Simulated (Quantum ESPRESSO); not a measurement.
Computed results, one entry a study.

```
! title: PbS (Galena): zone-centre phonons
! method: DFT PBE, scalar-relativistic, plane waves, PseudoDojo norm-conserving pseudopotentials
! program: Quantum ESPRESSO 7.5
! settings of one run: cutoff 68 Ry, 12×12×12 k-mesh, fixed occupations, response threshold 1.00e-18, field response on, q point (0, 0, 0)
! notes: The database entry behind the starting cell differs from later determinations by our own check (about 0.1 % short). The field response is not converged in its k mesh. ε∞, the Born charges and what follows from them are probably not converged in the k mesh. These are harmonic frequencies at zero temperature: anharmonic shifts and linewidths and thermal expansion are left out. Spin-orbit coupling is left out, which can matter for the heavy elements here.
! space group after relaxation: Fm-3m
! volume per atom: 27.1 Å³
! gap on the k-mesh: 0.504 eV
! highest optical zone-centre mode (no LO-TO term): 49.0 cm⁻¹
! highest mode moved by the LO-TO term (probably not converged in the k mesh): 201.9 cm⁻¹
! mean high-frequency dielectric constant (probably not converged in the k mesh): 16.1
! largest Born charge in size (third of the trace) (probably not converged in the k mesh): 4.34 e
! mean static dielectric constant (probably not converged in the k mesh): 273.3
! imaginary optical modes at the zone centre (no q mesh in this session): none
CELL_PARAMETERS angstrom
-3.00467 0.00000 3.00467
0.00000 3.00467 3.00467
-3.00467 3.00467 0.00000
ATOMIC_POSITIONS crystal
Pb 0.00000 0.00000 0.00000
S 0.50000 0.50000 0.50000
```

Wall times in the study that this comes from, which may hold more runs than are used here (PBE, PbS, 2 atoms), on shared hosts:

| program | run | k-mesh | cutoff | hardware | runs | wall time |
| --- | --- | --- | --- | --- | --- | --- |
| Quantum ESPRESSO's pw.x | SCF | 6×6×6 | 68 Ry | 4 MPI ranks of Arm Neoverse V1 | 1 | 5.1 s |
| Quantum ESPRESSO's pw.x | cell relaxation | 10×10×10 | 82 Ry | 4 MPI ranks of Arm Neoverse V1 | 1 | 88 s |
| Quantum ESPRESSO's pw.x | SCF | 12×12×12 | 68 Ry | 4 MPI ranks of Arm Neoverse V1 | 6 | 20 to 46 s each |
| Quantum ESPRESSO's ph.x | phonons by linear response | 12×12×12 | 68 Ry | 4 MPI ranks of Arm Neoverse V1 | 1 | 7.5 min |
| Quantum ESPRESSO's dynmat.x | zone-centre modes, IR and Raman | 12×12×12 | 68 Ry | 1 thread of Arm Neoverse V1 | 2 | 0.45 s each |

Each time is that of one step. Some steps read the files of earlier runs, which need not all be listed here.

[Host names and launcher messages were left out of these logs when they were recorded.]

[Logs are printed without paths, hosts, clocks, repeated set-up lines and the standing remarks that a program may print on its own settings, such as how far it seeks lower states.]

[Hosts, paths, dates, database ids (printed as entryN), source tags and the programs' standing remarks are cut or masked in the printed files.]
